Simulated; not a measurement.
```xyz
6
Lattice="2.832 0.000 0.000 0.000 4.597 0.000 0.000 0.000 4.000" Properties=species:S:1:pos:R:3 pbc="T T T" subject="Which settings matter for the resistivity of B2Ru (Pmmn)" method="DFT LDA, scalar-relativistic, plane waves, PAW; PAW set soft_1" program="unnamed code" settings_of_one_run="cutoff 420 eV, 12×8×8 k-mesh, Methfessel-Paxton occupations, smearing width 0.2 eV, 12×8×8 scattering mesh, 2×2×2 q-mesh, PAW set soft 1" cost="18 runs, 46 min in all on 8 threads of Arm Neoverse V2, shared host (the runs of this entry)" notes="The program’s warnings: phonon interpolation lacks quadrupole term. The resistivity is not converged: the component that moves most changes by 100 % between the two finest meshes at 300 K. The Sommerfeld coefficient follows from γ = (π²/3) k_B² N(E_F)(1 + λ) with both spins counted, 2.45 with the factor and 1.75 without (mJ/(mol K²), run with k mesh 12×8×8). In the run quoted no mode is imaginary at the wavevectors of the 2×2×2 mesh; another run of the session found or stopped at an imaginary mode. Only scattering by harmonic phonons counts; impurities, grain boundaries and thermal expansion are left out." run="LDA, q 2×2×2, k 12×8×8, scattering 12×8×8 (k mesh 12×8×8)" coupling_constant_lambda="0.395" log_mean_phonon_energy_omega_log="32.5 meV" states_at_the_fermi_level="0.744 states/eV/spin/cell" resistivity_at_300_k="23.7, 26.8, 27.8 μΩ cm (xx, yy, zz)" drude_plasma_energy="3.58, 3.91, 3.69 eV (xx, yy, zz)" resistivity_times_mean_free_path="21.6, 15.3, 17.4 × 10⁻¹⁶ Ω m² (xx, yy, zz)" hall_coefficient_at_300_k="23, 38, 76 (field along x, y, z) × 10⁻¹¹ m³/C" change_between_its_two_finest_scattering_meshes="λ 15 %, resistivity at 300 K 100 %" time_of_that_run="4.4 min"
B     0.000    3.697    1.451
B     0.000    0.899    1.451
B     1.416    1.399    2.549
B     1.416    3.198    2.549
Ru    0.000    0.000    3.395
Ru    1.416    2.298    0.606
```

[Logs are printed without paths, hosts, clocks, repeated set-up lines and the standing remarks that a program may print on its own settings, such as how far it seeks lower states.]

[Hosts, paths, dates, database ids (printed as entryN), source tags and the programs' standing remarks are cut or masked in the printed files.]
